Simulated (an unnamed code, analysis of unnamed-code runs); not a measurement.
**C adatom (hollow) on monolayer RhCl3**

What does the C adatom (hollow) do on monolayer RhCl3: height, moment, energy and levels? Model: a cell of 32 host atoms with 1 C put in.

Program: the unnamed code. Level of theory: plane-wave PAW DFT, PBE; supercells relaxed in a periodic cell with vacuum, the primitive cell and the final single points with the Coulomb interaction cut along the normal. Results are calculated unless marked as measured.

## 1. The starting structure

The cell holds 33 atoms: 8 Rh, 24 Cl and 1 C. Its edges and angles: a = 12.149 Å, b = 12.149 Å, c = 37.000 Å, α = 90.0°, β = 90.0°, γ = 120.0°. It derives from RhCl3 (RhCl3 monolayer (from C2/m)), repeated 2×2×1. Vacuum lies along c. Nearest the centre at fractional (0.333, 0.333, 0.565): C33 at 0.00 Å, Cl19 at 2.27 Å, Cl4 at 2.33 Å, Cl5 at 2.33 Å, Rh9 at 3.18 Å, Rh18 at 3.18 Å, Cl6 at 3.73 Å, Cl13 at 4.18 Å.

As a file:

```xyz
33
Lattice="12.1487 -0.0035 0.0000 -6.0723 10.5222 0.0000 0.0000 0.0000 37.0000" Properties=species:S:1:pos:R:3
Rh    4.0909    0.0707   18.5000
Rh   -1.9825    3.5792   18.5000
Cl   -3.0576    5.2239   19.8086
Cl   -0.0209    3.6881   19.8094
Cl    3.2053    1.8244   19.8094
Cl    2.1299    3.6871   17.1914
Cl    4.9774    1.8238   17.1906
Cl   -0.9068    5.2229   17.1906
Rh    1.0548    5.3318   18.5000
Rh   -5.0187    8.8403   18.5000
Cl   -6.0938   10.4851   19.8086
Cl   -3.0571    8.9492   19.8094
Cl    0.1692    7.0855   19.8094
Cl   -0.9063    8.9482   17.1914
Cl    1.9413    7.0849   17.1906
Cl   -3.9430   10.4840   17.1906
Rh   10.1653    0.0690   18.5000
Rh    4.0919    3.5774   18.5000
Cl    3.0167    5.2222   19.8086
Cl    6.0534    3.6864   19.8094
Cl    9.2797    1.8226   19.8094
Cl    8.2042    3.6853   17.1914
Cl   11.0518    1.8220   17.1906
Cl    5.1675    5.2212   17.1906
Rh    7.1291    5.3301   18.5000
Rh    1.0557    8.8385   18.5000
Cl   -0.0195   10.4833   19.8086
Cl    3.0172    8.9475   19.8094
Cl    6.2435    7.0837   19.8094
Cl    5.1681    8.9464   17.1914
Cl    8.0156    7.0831   17.1906
Cl    2.1314   10.4823   17.1906
C     2.0254    3.5062   20.9171
```

The cell's shortest repeat is 12.1 Å.

## 2. The perfect sheet

One layer is cut from the bulk crystal and relaxed, atoms and in-plane cell, with the Coulomb interaction cut along the normal so that the layer doesn't feel its images.

Contents of cell/input.yaml:

```yaml
crystal:
  lattice:
    - [5.947531, 0.0, 0.0]
    - [-2.971296, 5.152138, 0.0]
    - [0.0, 0.0, 26.49423]
  atoms:
    - { symbol: Rh, position: [0.6799902, 0.0139902, 0.5] }
    - { symbol: Rh, position: [0.0139902, 0.6799902, 0.5] }
    - { symbol: Cl, position: [0.0, 1.0, 0.5470712] }
    - { symbol: Cl, position: [0.349, 0.699, 0.5470712] }
    - { symbol: Cl, position: [0.699, 0.349, 0.5470712] }
    - { symbol: Cl, position: [0.6939803, 0.6939803, 0.4529288] }
    - { symbol: Cl, position: [0.9949803, 0.3449803, 0.4529288] }
    - { symbol: Cl, position: [0.3449803, 0.9949803, 0.4529288] }
  periodic: [true, true, false]
basis:
  ecutwfc: 420
  xc_grid: 2
hamiltonian:
  xc: pbe
kpoints:
  mp_grid: { grid: [7, 7, 1] }
scf:
  occupations: { method: fermi_dirac, width: 0.02 }
  max_iter: 60
relax:
  f_tol: 0.005
  max_steps: 60
  cell: {}
output:
  forces: true
checkpoint:
  write: "../cell.run"
  compress: false
  write_wavefunctions: false
  write_every: 100000
```

Started as:

```sh
$ dft run input.yaml --threads 4 --pin off --max-ram 15073MiB --backend cpu --events-out ev --progress --plain --runs-dir out
```

Numbers of over 12 decimals in the logs are rounded to 6 here.

Log:

```text
[... repeated set-up lines and file paths are left out, and long positions are rounded to six places ...]
Warning: crystal.periodic: the lattice vector that does not repeat stood 0.000° off the slab's normal, 26.494 Å along it as the deck builds it. [...]
crystal.periodic: the lattice vector that does not repeat stood 0.000° off the slab's normal, 26.494 Å along it as the deck builds it. [...]
Engine: dft, aarch64-unknown-linux-gnu
Pseudopotentials: kind: paw
Pseudopotential: Rh, paw, valence charge 17, recommended cutoff 420 eV (normal), Rh.paw
Pseudopotential: Cl, paw, valence charge 7, recommended cutoff 420 eV (normal), Cl.paw
Functional definition: PBE
  parameter kappa = 0.804
  parameter beta = 0.066725
  exchange = pbe_x(kappa = kappa, mu = beta*pi^2/3)
  correlation = pbe_c(beta = beta)
Crystal: 8 atoms, lattice volume = 882.150 Å³
Basis set: ecut = 420 eV, 17177 PW (Γ), exchange–correlation on 80×80×400 points (8 copies of the dense FFT grid, shifted against one another)
Bands: 46, of which v1, the nominal top of the filled ones, is band 38 counted from 1 (37 counted from 0)
Symmetry: 4 space group operations
Space group: C2/m (ITA 12), of the structure as read, at distance tolerance 9.6e-5 Å
k-points: 16 of 49
Non-local potential: Rh, projectors of the file, l = 0: 3, l = 1: 2, l = 2: 2, l = 3: 1
Non-local potential: Cl, projectors of the file, l = 0: 2, l = 1: 2, l = 2: 2
PAW form: soft (Blöchl's): semilocal exchange-correlation on the pseudo side does not see the compensation charge
PAW one-centre angular grid: Rh, 590 points (default); XC on 64 Gauss nodes
PAW one-centre angular grid: Cl, 110 points (default); XC on 64 Gauss nodes
Initial density: superposition of atomic densities (neutral atoms: chi_scale 0, normalization atom), corrected by the library's trained network
Initial wavefunctions: pseudopotential atomic-orbital guess
Functional: x = pbe(κ = 0.804, μ = 0.219515), c = pbe(β = 0.066725)
SCF iter   1: F=—  HF=-19287.637667 eV  |F-HF|=—  |Δ(HF+E_count)|=         —  Δρ=1.24e-3  dr2=2.31e-2  ethr=1.77e-3  ⟨swp⟩=21.6  Hψ=5456  notcnv=0
preconditioner: auto → Resta (q_TF=auto, 1.813 Å⁻¹)  ε∞=2.0  [insulator: Δε(μ)=1.853 eV  Ē_g=9.880 eV  σ=0.020 eV  W_gap=1.00  n_scr=94 (ndim 8)  ℏωp=9.7 eV  f_vac=0.786  D(μ)=0.00/eV (n_scr^D=0)  ε∞_Penn≈2.0  vacuum switching on, ρ_ref=7.1e-3 e/Å³]
SCF iter   2: F=—  HF=-19287.638135 eV  |F-HF|=—  |Δ(HF+E_count)|=   4.68e-4  Δρ=1.25e-3  dr2=1.68e-2  ethr=3.03e-5  ⟨swp⟩=4.8  Hψ=1988  notcnv=0  defer=64
SCF iter   3: F=—  HF=-19287.635878 eV  |F-HF|=—  |Δ(HF+E_count)|=   2.26e-3  Δρ=3.84e-4  dr2=1.63e-3  ethr=2.22e-5  ⟨swp⟩=2.5  Hψ=1216  notcnv=0  defer=64
[...]
relax step   5: F+E_penalty+E_count = -19287.90168754 eV  Δ(F+E_penalty+E_count) = -1.352e-3 eV  max|allowed force component| = 3.468e-3 eV/Å  Δτ_max = 0.0000 Å  P = +0.004 N/m  Ω = 919.862 Å³  fix = [c, alpha, beta]  reactions: c +0.000 N/m; alpha +0.000, beta +0.000 N/m/rad  stress off target by 6.48e-3 N/m on what of the cell is left free  SCF on the basis re-selected at this cell (its energy is not comparable with the rows above)  (7 SCF iters)
basis re-selected at this cell: Δ(F+E_penalty+E_count) = -1.352e-3 eV, ΔP = +0.001 N/m vs the last step (what re-selecting the basis moved, of the pressure what is left beyond the Pulay correction that the steps carried, after the strain that the cell walked [...]
SCF converged after 7 iterations
Free energy (F): -19287.901688 eV
Harris-Foulkes:  -19287.901688 eV  (|F-HF|=2.25e-9)
Internal energy: -19287.901688 eV  (E = F + TS)
E sigma→0 (E₀):  -19287.901688 eV
Fermi energy:    -5.757811 eV
--- Per-component energies (eV) ---
  E_band       = -1672.987767
  E_kinetic    = 2107.429892
  E_local      = -104442.848523  (includes V_loc(G=0)·N_el)
  E_nonlocal   = 881.837624
  E_hartree    = 50793.506109
  E_xc         = -1081.397658
  E_vxc        = -1282.434435  (∫ρ·V_xc dr)
  E_paw        = -11129.872849  (= ΣΔE_a)
  E_vpaw       = -523.987037  (= ΣTr[D̂ρ^β])
  E_aug_tail   = 0.002277  (compensation charges beyond the density's cutoff)
  E_ewald      = 43583.441441
  E_smearing   = -0.000000  (= −TS)
  E_closure    = 0.000000  (closes the sum)
  Σ components = -19287.901688   (vs F -19287.901688, Δ=0.00e0)
--- Forces (eV/Å), atoms counted from 1 ---
  atom   1  Rh     0.00179915    -0.00103932     0.00000000
  atom   2  Rh    -0.00179915     0.00103932     0.00000000
  atom   3  Cl     0.00091033     0.00157586     0.00346757
  atom   4  Cl     0.00038585    -0.00151518     0.00035620
  atom   5  Cl    -0.00150531    -0.00042271     0.00035620
  atom   6  Cl    -0.00091033    -0.00157586    -0.00346757
  atom   7  Cl     0.00150531     0.00042271    -0.00035620
  atom   8  Cl    -0.00038585     0.00151518    -0.00035620
  max |Σ_I F_I| component: 4.34e-19 eV/Å
--- 2D stress c σ (N/m, compression-positive) ---
        0.002753       0.002152       0.000000
        0.002152       0.005236       0.000000
        0.000000       0.000000       0.000000
  P = ½ c Tr σ = 0.0040 N/m
--- Relaxed structure (4 steps of the walk, 4 accepted, 1 SCFs on fresh bases) ---
  F+E_penalty+E_count = -19287.90168754 eV   max|allowed force component| = 3.468e-3 eV/Å   (the final SCF, on the basis selected at the relaxed cell)
  cell:  # Å, volume = 919.8623 Å³
    - [6.074338, -0.00174976, 0]
    - [-3.036163, 5.261112, 0]
    - [0, 0, 28.788461]
  atoms:
    - { symbol: Rh, position: [0.680309, 0.013671, 0.460154] }
    - { symbol: Rh, position: [0.013671, 0.680309, 0.460154] }
    - { symbol: Cl, position: [-0.007067, 0.992933, 0.505609] }
    - { symbol: Cl, position: [0.347001, 0.701128, 0.505639] }
    - { symbol: Cl, position: [0.701128, 0.347001, 0.505639] }
    - { symbol: Cl, position: [0.701047, 0.701047, 0.414698] }
    - { symbol: Cl, position: [0.992853, 0.346979, 0.414669] }
    - { symbol: Cl, position: [0.346979, 0.992853, 0.414669] }
```

The job ended after 55 s (4 threads of Arm Neoverse V1, shared host; peak memory 1.7 GiB; 3.5 min of CPU time).

The in-plane vectors went from 5.948 and 5.948 Å, as in the bulk, to 6.074 and 6.074 Å; the layer is 2.62 Å thick between its outer atoms.

## 3. Does the sheet stay flat and symmetric?

The defect-free supercell is relaxed from atoms displaced by 0.08 Å at random. A buckling or a charge-density wave of the sheet itself would otherwise be counted to the defect.

Contents of pristine.relax/input.yaml:

```yaml
crystal:
  lattice:
    - [12.1486765577, -0.0034995114, 0.0]
    - [-6.0723254787, 10.5222249373, 0.0]
    - [0.0, 0.0, 15.0]
  atoms:
    - { symbol: Rh, position: [0.3401546662, 0.0068354963, 0.5] }
    - { symbol: Rh, position: [0.0068354963, 0.3401546662, 0.5] }
    - { symbol: Cl, position: [-0.0035335045, 0.4964664955, 0.5872400813] }
    - { symbol: Cl, position: [0.1735006824, 0.3505638717, 0.5872961934] }
[... 22 atom lines left out ...]
    - { symbol: Cl, position: [0.4964664955, 0.9964664955, 0.5872400813] }
    - { symbol: Cl, position: [0.6735006824, 0.8505638717, 0.5872961934] }
    - { symbol: Cl, position: [0.8505638717, 0.6735006824, 0.5872961934] }
    - { symbol: Cl, position: [0.850523667, 0.850523667, 0.4127599187] }
    - { symbol: Cl, position: [0.9964262908, 0.6734894801, 0.4127038066] }
    - { symbol: Cl, position: [0.6734894801, 0.9964262908, 0.4127038066] }
basis:
  ecutwfc: 420
  xc_grid: 2
hamiltonian:
  xc: pbe
kpoints:
  mp_grid: { grid: [1, 1, 1] }
scf:
  occupations: { method: fermi_dirac, width: 0.01 }
  max_iter: 60
output:
  forces: true
relax:
  f_tol: 0.015
  max_steps: 100
  random_displacement: { amplitude: 0.08, seed: 692 }
```

Log:

```text
[...]
Crystal: 32 atoms, lattice volume = 1917.148 Å³
Basis set: ecut = 420 eV, 37557 PW (Γ), exchange–correlation on 180×180×216 points (8 copies of the dense FFT grid, shifted against one another)
Bands: 184, of which v1, the nominal top of the filled ones, is band 152 counted from 1 (151 counted from 0)
Symmetry: 1 space group operations
k-points: 1
[...]
SCF iter   1: F=—  HF=-77150.706091 eV  |F-HF|=—  |Δ(HF+E_count)|=         —  Δρ=2.15e-3  dr2=1.14e-1  ethr=1.77e-3  ⟨swp⟩=7.0  Hψ=761  notcnv=0
[...]
SCF iter   8: F=-77150.724902 eV  HF=-77150.724901 eV  |F-HF|=1.01e-6  |Δ(HF+E_count)|=   4.96e-7  Δρ=1.37e-5  dr2=4.20e-6  ethr=1.85e-9  ⟨swp⟩=3.0  Hψ=690  notcnv=0
SCF 1 converged in 8 iterations: F = -77150.724902 eV  dr2 = 4.20e-6
[...]
- { symbol: Cl, position: [-0.003888, 0.496249, 0.586858] }
    - { symbol: Cl, position: [0.173063, 0.350263, 0.586967] }
    - { symbol: Cl, position: [0.349946, 0.173090, 0.586901] }
    - { symbol: Cl, position: [0.349954, 0.350142, 0.412418] }
    - { symbol: Cl, position: [0.496071, 0.173238, 0.412305] }
    - { symbol: Cl, position: [0.173132, 0.496322, 0.412358] }
    - { symbol: Rh, position: [0.339760, 0.506579, 0.499683] }
    - { symbol: Rh, position: [0.006418, 0.839785, 0.499630] }
    - { symbol: Cl, position: [-0.003803, 0.996182, 0.586948] }
    - { symbol: Cl, position: [0.173119, 0.850014, 0.586840] }
[...]
- { symbol: Rh, position: [0.839847, 0.006549, 0.499674] }
    - { symbol: Rh, position: [0.506344, 0.339831, 0.499658] }
[...]
- { symbol: Rh, position: [0.839702, 0.506464, 0.499595] }
    - { symbol: Rh, position: [0.506523, 0.839936, 0.499640] }
[...]
- { symbol: Cl, position: [0.850032, 0.673105, 0.586917] }
    - { symbol: Cl, position: [0.850047, 0.850127, 0.412395] }
    - { symbol: Cl, position: [0.996058, 0.673132, 0.412292] }
    - { symbol: Cl, position: [0.673231, 0.996299, 0.412371] }
[key lines of the parts left out:]
SCF converged after 8 iterations
Free energy (F): -77151.609315 eV
Fermi energy:    -1.372655 eV
```

Wall time 34 s (4 threads); peak memory 1.6 GiB; 2.2 min of CPU time.

At the zone centre alone the symmetric supercell lies within 1 meV an atom of the primitive cell's dense mesh.

It returns to the energy of the symmetric cell, so the symmetric sheet is kept as the host.

## 4. Band edges against the vacuum level

With the interaction cut along the normal, the potential far from the sheet is the zero of energy, so band edges and defect states of different cells share one scale, as long as a cell has no dipole along the normal.

Contents of host/input.yaml:

```yaml
crystal:
  lattice:
    - [6.0743382789, -0.0017497557, 0.0]
    - [-3.0361627394, 5.2611124687, 0.0]
    - [0.0, 0.0, 37.0]
  atoms:
    - { symbol: Rh, position: [0.6803093324, 0.0136709926, 0.5] }
    - { symbol: Rh, position: [0.0136709926, 0.6803093324, 0.5] }
    - { symbol: Cl, position: [-0.0070670089, 0.9929329911, 0.5353676005] }
    - { symbol: Cl, position: [0.3470013647, 0.7011277434, 0.5353903487] }
    - { symbol: Cl, position: [0.7011277434, 0.3470013647, 0.5353903487] }
    - { symbol: Cl, position: [0.7010473339, 0.7010473339, 0.4646323995] }
    - { symbol: Cl, position: [0.9928525816, 0.3469789603, 0.4646096513] }
    - { symbol: Cl, position: [0.3469789603, 0.9928525816, 0.4646096513] }
  periodic: [true, true, false]
basis:
  ecutwfc: 420
  xc_grid: 2
hamiltonian:
  xc: pbe
kpoints:
  mp_grid: { grid: [2, 2, 1] }
  band_path: { path: [VBM, CBM], npoints: 1 }
scf:
  occupations: { method: fixed }
  max_iter: 60
output:
  forces: true
  eigenvalues: true
  write_potential: true
  volumetric_format: npy
```

Log:

```text
[...]
Crystal: 8 atoms, lattice volume = 1182.241 Å³
Basis set: ecut = 420 eV, 23085 PW (Γ), exchange–correlation on 90×90×500 points (8 copies of the dense FFT grid, shifted against one another)
Bands: 46, of which v1, the nominal top of the filled ones, is band 38 counted from 1 (37 counted from 0)
Symmetry: 4 space group operations
[...]
k-points: 3 of 4
[...]
SCF iter   1: F=—  HF=-19287.905290 eV  |F-HF|=—  |Δ(HF+E_count)|=         —  Δρ=1.20e-3  dr2=2.70e-2  ethr=1.77e-3  ⟨swp⟩=6.3  Hψ=663  notcnv=0  defer=16
[...]
SCF iter   7: F=-19287.902194 eV  HF=-19287.902194 eV  |F-HF|=6.88e-8  |Δ(HF+E_count)|=   3.58e-7  Δρ=1.64e-6  dr2=3.04e-8  ethr=1.32e-10  ⟨swp⟩=106.0  Hψ=2337  notcnv=0
the search or the solves at the SCF's close seem to have found levels that the self-consistency loop had missed (the run counts 1). By its estimate they hold under 1e-12 electrons; where the run keeps them, the occupations were computed again with them
SCF 1 converged in 7 iterations: F = -19287.902194 eV  dr2 = 3.04e-8
[...]
NSCF: frozen V_eff on 13 k-points
[...]
WARN: The input density's exchange-correlation potential varies sharply where the density is thin. Do not read a vacuum level from v_tot or v_xc, or from such a field of the output density. [...]
SCF converged after 7 iterations
Free energy (F): -19287.902194 eV
[...]
Internal energy: -19287.902194 eV  (E = F + TS)
E sigma→0 (E₀):  -19287.902194 eV
Fermi energy:    -6.566923 eV
[...]
--- Forces (eV/Å), atoms counted from 1 ---
  atom   1  Rh     0.00185649    -0.00107244    -0.00000000
  atom   2  Rh    -0.00185649     0.00107244     0.00000000
  atom   3  Cl     0.00407001     0.00704556     0.00754861
  atom   4  Cl     0.00356363    -0.00700166     0.00446808
  atom   5  Cl    -0.00784562    -0.00041088     0.00446808
  atom   6  Cl    -0.00407001    -0.00704556    -0.00754861
  atom   7  Cl     0.00784562     0.00041088    -0.00446808
  atom   8  Cl    -0.00356363     0.00700166    -0.00446808
  max |Σ_I F_I| component: 1.73e-18 eV/Å
--- Band table (eV) ---
[...]
[... further k-points left out ...]
  ° read free of the cell's end (the report's vacuum.weakly_bound_levels)
```

The job ended after 27 s (4 threads; peak memory 1.5 GiB).

In the SCF lines HF is the Harris–Foulkes energy and dr2 the Hartree energy of the density residual, in eV; the loop may stop once dr2 is under the threshold and the program's other checks hold. Hψ counts applications of the Hamiltonian.

The band edges were searched for over the zone, on the density of this mesh. The valence top lies 6.57 eV and the conduction bottom 4.92 eV below the vacuum level: a gap of 1.65 eV.

(Part 1 of 3 ends here.)

[Logs are printed without paths, hosts, clocks, repeated set-up lines and the standing remarks that a program may print on its own settings, such as how far it seeks lower states.]

[Hosts, paths, dates, database ids (printed as entryN), source tags and the programs' standing remarks are cut or masked in the printed files.]

[Maps of the electrostatic potential energy from the unnamed code leave out the sawtooth potential of an applied field or a dipole correction, so their vacuum need not be flat.]
